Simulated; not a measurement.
# MoO2F2 (model structure): what the settings do to the optical spectrum

How far do the settings move the optical read-outs of MoO2F2 (model structure)? The structure is a model built here, which may or may not match a known phase.

Program: an electronic-structure code. Level of theory: DFT, PBE, plane-wave PAW, default files, scalar-relativistic, independent-particle optical response without local fields. Results are calculated unless marked as measured.

This is a report of a sequence of runs, with most program output left out.

### 1. The starting structure

The cell holds 5 atoms: 1 Mo, 2 F and 2 O. Cell: a = 3.802 Å, b = 3.802 Å, c = 31.001 Å, α = 90.0°, β = 90.0°, γ = 90.2°. All W replaced by Mo in a single layer of WO2F2. Vacuum lies along c. The height across the vacuum is the one that the program set for its solve, not the one typed.

As a file:

```cif
data_structure
_symmetry_space_group_name_H-M 'P 1'
_symmetry_Int_Tables_number 1
_cell_length_a 3.8021
_cell_length_b 3.8021
_cell_length_c 31.0010
_cell_angle_alpha 90.000
_cell_angle_beta 90.000
_cell_angle_gamma 90.240
_cell_volume 448.15
loop_
_atom_site_label
_atom_site_type_symbol
_atom_site_fract_x
_atom_site_fract_y
_atom_site_fract_z
_atom_site_occupancy
Mo1 Mo 0.00000 0.00000 0.31717 1
F2 F 0.93195 0.06805 0.25910 1
F3 F 0.93195 0.06805 0.37524 1
O4 O 0.45464 0.04156 0.31717 1
O5 O 0.95844 0.54536 0.31717 1
```

### 2. Relaxation

Spectra hang on bond lengths, so the cell is first brought to its minimum.

This step: DFT, PBE, plane-wave PAW, default files, scalar-relativistic, relaxation.

input.yaml

```yaml
crystal:
  lattice:
    - [3.80211381, 0.0, 0.0]
    - [-0.01595855, 3.80208033, 0.0]
    - [0.0, 0.0, 19.66518055]
  atoms:
    - { symbol: Mo, position: [0.0, 0.0, 0.5] }
    - { symbol: F, position: [0.93195364, 0.06804636, 0.40845492] }
    - { symbol: F, position: [0.93195364, 0.06804636, 0.59154508] }
    - { symbol: O, position: [0.45464409, 0.04155594, 0.5] }
    - { symbol: O, position: [0.95844406, 0.54535591, 0.5] }
  periodic: [true, true, false]
kpoints:
  mp_grid: { grid: [7, 7, 1] }
scf:
  occupations: { method: fermi_dirac, width: 0.05 }
hamiltonian:
  xc: pbe
  pseudopotentials: { kind: paw }
output:
  forces: true
  stress: true
relax:
  f_tol: 0.02
  max_steps: 50
  cell: {}
```

On the command line:

```bash
$ dft run input.yaml --threads 4 --pin off --max-ram 8192MiB --backend cpu --events-out ev --progress --plain --runs-dir out
```

Wall time 15 s (4 threads of AMD EPYC 9R45, shared host); peak memory 0.83 GiB; 54 s of CPU time.

With the open boundary the program solves in a cell lengthened to 31.0 Å along the normal; volumes below are of that cell.

Step by step:

| step | energy less that of the first step (eV) | largest force component (eV/Å) | volume (Å³) |
| --- | --- | --- | --- |
| 1 | 0.0000 | 0.7353 | 448.15 |
| 2 | -0.1019 | 0.6966 | 463.53 |
| 3 | -0.1378 | 0.4957 | 474.60 |
| 4 | -0.1532 | 0.1546 | 484.41 |
| 5 | -0.1534 | 0.0404 | 486.28 |
| 6 | -0.1536 | 0.0157 | 486.14 |
| 7* | -0.1991 | 0.0192 | 486.14 |
| 8 | -0.1985 | 0.1348 | 493.39 |
| 9 | -0.1981 | 0.0267 | 496.28 |
| 10 | -0.1979 | 0.0090 | 496.85 |
| 11 | -0.1978 | 0.0018 | 497.10 |
| 12* | -0.2056 | 0.0021 | 497.10 |

Relaxation steps marked * repeat the geometry before them on a plane-wave basis chosen anew for their cell, so energy and pressure can jump there.

The run keeps the 4 symmetry operations that it works with, so distortions that break them were not tested.

| cell as run | before | after | change |
| --- | --- | --- | --- |
| a (Å) | 3.802 | 4.004 | +5.3 % |
| b (Å) | 3.802 | 4.004 | +5.3 % |
| γ (°) | 90.24 | 90.19 | -0.1 % |

The atoms that moved most (Å, along periodic axes as changes of fractional coordinates times the final cell, across vacuum about the mean position):

| atom | dx | dy | dz | length |
| --- | --- | --- | --- | --- |
| Mo1 | 0.068 | -0.068 | 0.000 | 0.096 |
| O5 | 0.037 | 0.040 | 0.000 | 0.054 |
| O4 | -0.040 | -0.037 | 0.000 | 0.054 |
| F3 | -0.033 | 0.032 | -0.022 | 0.051 |
| F2 | -0.033 | 0.032 | 0.022 | 0.051 |

The relaxation ends with a largest force component of 0.0021 eV/Å.

### 3. Spectrum

The spectrum is a sum over vertical transitions between filled and empty bands at the fixed density, so many empty bands are needed.

This step: DFT, PBE, plane-wave PAW, default files, scalar-relativistic, independent-particle optical response without local fields.

input.yaml

```yaml
crystal:
  lattice:
    - [4.0043688988, 0.0017534485, 0.0]
    - [-0.0150540389, 4.0043409855, 0.0]
    - [0.0, 0.0, 18.56]
  atoms:
    - { symbol: Mo, position: [0.0169050229, -0.0169050229, 0.5] }
    - { symbol: F, position: [0.9238356226, 0.0761643774, 0.4041780454] }
    - { symbol: F, position: [0.9238356226, 0.0761643774, 0.5958219546] }
    - { symbol: O, position: [0.4446912238, 0.0322720619, 0.5] }
    - { symbol: O, position: [0.9677279381, 0.5553087762, 0.5] }
kpoints:
  mp_grid: { grid: [7, 7, 1] }
scf:
  occupations: { method: fixed }
hamiltonian:
  xc: pbe
  pseudopotentials: { kind: paw }
output:
  optics:
    e_range: [0, 20]
    de: 0.05
    sigma: 0.05
    nscf_kmesh: { grid: [10, 10, 1] }
    bands: { spectra_wanted_up_to: 20 }
```

Elapsed: 17 s, on 4 threads; peak memory 1.4 GiB.

Numbers from this step:

* static polarisability along x: 1.368 Å
* onset (0.5 % absorbance, or the direct gap if higher): 4.134 eV
* strongest absorbance peak: 5.075 eV
* peak absorbance: 26.08 %
* least direct gap on the mesh: 4.134 eV
* bands summed: 87
* spectra valid up to: 27.05 eV
* program's estimate of the k-sum error in Im epsilon: 0.13 %
* electrons in the f-sum: 20.46

The absorbance of the free sheet, E ∥ x or y has structure finer than the step of the table below, so its rows give means over 0.5 eV, whole bins alone (the curve runs from 0 to 20 eV). Peaks (eV: height): 4.40: 16.7, 5.05: 25.6, 7.15: 16.4.

Absorbance of the free sheet, E ∥ x or y against photon energy; means over each step:

photon energy (eV), absorbance of the free sheet, E ∥ x or y (%) and a bar from the least value:
```
      3.5        0.0 
      4.0        1.6 ###
      4.5        9.1 ####################
      5.0       13.7 ##############################
      5.5        3.5 ########
      6.0        2.0 ####
      6.5        2.4 #####
      7.0        8.2 ##################
      7.5        7.7 #################
      8.0        5.6 ############
      8.5        4.9 ###########
      9.0        5.2 ###########
      9.5        4.3 #########
     10.0        3.3 #######
     10.5        2.8 ######
     11.0        2.5 ######
     11.5        2.5 #####
     12.0        2.4 #####
     12.5        2.4 #####
     13.0        2.1 #####
     13.5        2.7 ######
     14.0        2.6 ######
     14.5        2.5 #####
     15.0        2.6 ######
     15.5        3.2 #######
     16.0        3.5 ########
     16.5        3.1 #######
     17.0        3.7 ########
     17.5        3.9 ########
     18.0        3.8 ########
     18.5        3.6 ########
     19.0        4.2 #########
     19.5        4.7 ##########
```

### 4. Functional r2SCAN

The geometry of step 3 again, with the functional and the cutoff changed.

One rung up from the GGA: a meta-GGA.

This step: DFT, r2SCAN, plane-wave PAW, default files, scalar-relativistic, independent-particle optical response without local fields.

Edit input.yaml of step 3 so:

```diff
@@ -16,3 +16,3 @@
 hamiltonian:
-  xc: pbe
+  xc: r2scan
   pseudopotentials: { kind: paw }
```

Total energies of two functionals don't compare. The cutoff isn't typed and follows the default for these files.

Run time: 29 s. Hardware: 4 threads; peak memory 2 GiB.

Read-outs, printed or worked out from the files:

| Item | Value |
| --- | --- |
| static polarisability along x | 1.234 Å |
| onset (0.5 % absorbance, or the direct gap if higher) | 4.474 eV |
| strongest absorbance peak | 5.450 eV |
| peak absorbance | 27.71 % |
| least direct gap on the mesh | 4.474 eV |
| bands summed | 84 |
| spectra valid up to | 27.38 eV |
| program's estimate of the k-sum error in Im epsilon | 0.17 % |
| electrons in the f-sum | 20.55 |

The absorbance of the free sheet has structure finer than the step of the table below, so its rows give means over 0.5 eV, whole bins alone (the curve runs from 0 to 20 eV). Peaks (eV: height): base run 4.40: 16.7, 5.05: 25.6, 7.15: 16.4; functional r2SCAN 4.70: 17.4, 5.45: 27.7, 7.60: 16.1.

The runs together. Table of absorbance of the free sheet by photon energy; means over each step:

| photon energy (eV) | base run (%) | functional r2SCAN (%) |
| --- | --- | --- |
| 3.5 | 0 | 0 |
| 4.0 | 1.56 | 0 |
| 4.5 | 9.08 | 5.78 |
| 5.0 | 13.7 | 6.98 |
| 5.5 | 3.51 | 13.2 |
| 6.0 | 1.99 | 3.07 |
| 6.5 | 2.43 | 1.85 |
| 7.0 | 8.21 | 2.53 |
| 7.5 | 7.74 | 8.46 |
| 8.0 | 5.56 | 7.74 |
| 8.5 | 4.87 | 5.50 |
| 9.0 | 5.19 | 4.73 |
| 9.5 | 4.30 | 4.88 |
| 10.0 | 3.33 | 4.06 |
| 10.5 | 2.79 | 3.43 |
| 11.0 | 2.52 | 3.02 |
| 11.5 | 2.49 | 2.70 |
| 12.0 | 2.41 | 2.43 |
| 12.5 | 2.43 | 2.30 |
| 13.0 | 2.07 | 2.45 |
| 13.5 | 2.69 | 2.11 |
| 14.0 | 2.57 | 2.06 |
| 14.5 | 2.45 | 2.77 |
| 15.0 | 2.65 | 2.58 |
| 15.5 | 3.19 | 2.27 |
| 16.0 | 3.46 | 2.93 |
| 16.5 | 3.11 | 3.19 |
| 17.0 | 3.68 | 3.16 |
| 17.5 | 3.86 | 3.05 |
| 18.0 | 3.82 | 3.66 |
| 18.5 | 3.63 | 3.84 |
| 19.0 | 4.19 | 3.67 |
| 19.5 | 4.68 | 3.58 |

The static polarisability goes from 1.37 to 1.23 Å, the least direct gap goes from 4.13 to 4.47 eV, the onset goes from 4.13 to 4.47 eV and the strongest peak goes from 5.07 to 5.45 eV, at 1.7 times the base run's time.

### 5. Coarser mesh, 4×4×1

The spectrum is a sum over the zone, so the mesh is the first thing to converge.

This step: DFT, PBE, plane-wave PAW, default files, scalar-relativistic, independent-particle optical response without local fields.

Edit input.yaml of step 4 so:

```diff
@@ -16,3 +16,3 @@
 hamiltonian:
-  xc: r2scan
+  xc: pbe
   pseudopotentials: { kind: paw }
@@ -23,3 +23,3 @@
     sigma: 0.05
-    nscf_kmesh: { grid: [10, 10, 1] }
+    nscf_kmesh: { grid: [4, 4, 1] }
     bands: { spectra_wanted_up_to: 20 }
```

It took 6 s on 4 threads; peak memory 1.1 GiB.

This step gave:

* static polarisability along x: 1.369 Å
* onset (0.5 % absorbance, or the direct gap if higher): 4.219 eV
* strongest absorbance peak: 5.075 eV
* peak absorbance: 26.66 %
* least direct gap on the mesh: 4.219 eV
* bands summed: 87
* spectra valid up to: 27.05 eV
* program's estimate of the k-sum error in Im epsilon: 0.56 %
* electrons in the f-sum: 20.49

The absorbance of the free sheet has structure finer than the step of the table below, so its rows give means over 0.5 eV, whole bins alone (the curve runs from 0 to 20 eV). Peaks (eV: height): base run 4.40: 16.7, 5.05: 25.6, 7.15: 16.4; coarser mesh, 4×4×1 4.40: 16.8, 5.10: 25.6, 7.15: 16.4.

The runs together. Table of absorbance of the free sheet by photon energy; means over each step:

| photon energy (eV) | base run (%) | coarser mesh, 4×4×1 (%) |
| --- | --- | --- |
| 3.5 | 0 | 0 |
| 4.0 | 1.56 | 1.56 |
| 4.5 | 9.08 | 9.09 |
| 5.0 | 13.7 | 13.7 |
| 5.5 | 3.51 | 3.52 |
| 6.0 | 1.99 | 1.99 |
| 6.5 | 2.43 | 2.42 |
| 7.0 | 8.21 | 8.19 |
| 7.5 | 7.74 | 7.74 |
| 8.0 | 5.56 | 5.60 |
| 8.5 | 4.87 | 4.88 |
| 9.0 | 5.19 | 5.19 |
| 9.5 | 4.30 | 4.30 |
| 10.0 | 3.33 | 3.34 |
| 10.5 | 2.79 | 2.79 |
| 11.0 | 2.52 | 2.52 |
| 11.5 | 2.49 | 2.49 |
| 12.0 | 2.41 | 2.40 |
| 12.5 | 2.43 | 2.43 |
| 13.0 | 2.07 | 2.07 |
| 13.5 | 2.69 | 2.68 |
| 14.0 | 2.57 | 2.57 |
| 14.5 | 2.45 | 2.45 |
| 15.0 | 2.65 | 2.65 |
| 15.5 | 3.19 | 3.20 |
| 16.0 | 3.46 | 3.44 |
| 16.5 | 3.11 | 3.12 |
| 17.0 | 3.68 | 3.68 |
| 17.5 | 3.86 | 3.86 |
| 18.0 | 3.82 | 3.82 |
| 18.5 | 3.63 | 3.64 |
| 19.0 | 4.19 | 4.19 |
| 19.5 | 4.68 | 4.67 |

The static polarisability stays at 1.37 Å, the least direct gap goes from 4.13 to 4.22 eV, the onset goes from 4.13 to 4.22 eV and the strongest peak hardly moves (5.075 to 5.075 eV), in 35 % of the base run's time.

### 6. Runs side by side

Times are for 4 threads of AMD EPYC 9R45, shared host. The runs compared:

| no. | run | static polarisability along x (Å) | onset (0.5 % absorbance, or the direct gap if higher) (eV) | strongest absorbance peak (eV) | time | memory (GiB) |
| --- | --- | --- | --- | --- | --- | --- |
| 1 | spectrum | 1.368 | 4.134 | 5.075 | 17 s | 1.4 |
| 2 | functional r2SCAN | 1.234 | 4.474 | 5.450 | 29 s | 2.0 |
| 3 | coarser mesh, 4×4×1 | 1.369 | 4.219 | 5.075 | 6 s | 1.1 |

### 7. Outcome

| Quantity | Value |
| --- | --- |
| static polarisability along x | 1.37 Å |
| onset (0.5 % absorbance, or the direct gap if higher) | 4.13 eV |
| strongest absorbance peak | 5.07 eV |
| peak absorbance | 26.1 % |

In words: The static polarisability moves most in “functional r2SCAN” (-10 %). It changes by under 1 % in “coarser mesh, 4×4×1”. Lines 0.05 eV wide carry a tail of absorption under the direct gap, past the threshold already at 4.02 eV. Across the runs of step 6 the static polarisability along x runs from 1.23 Å (functional r2SCAN) to 1.37 Å (coarser mesh, 4×4×1), while the wall time spans a factor of 4.8. Excitons and phonon-assisted transitions are missing, and so are local fields; PBE gaps are as a rule too small, which pulls the onset down and the polarisability up. In the base run ε includes the program's bounded estimate of what the bands above those summed add. In the base run the cell is 18.6 Å high, and the in-plane polarisability is (ε − 1) times that height over 4π; a run in another cell uses its own height.

[Logs are printed without paths, hosts, clocks, repeated set-up lines and the standing remarks that a program may print on its own settings, such as how far it seeks lower states.]

[Hosts, paths, dates, database ids (printed as entryN), source tags and the programs' standing remarks are cut or masked in the printed files.]
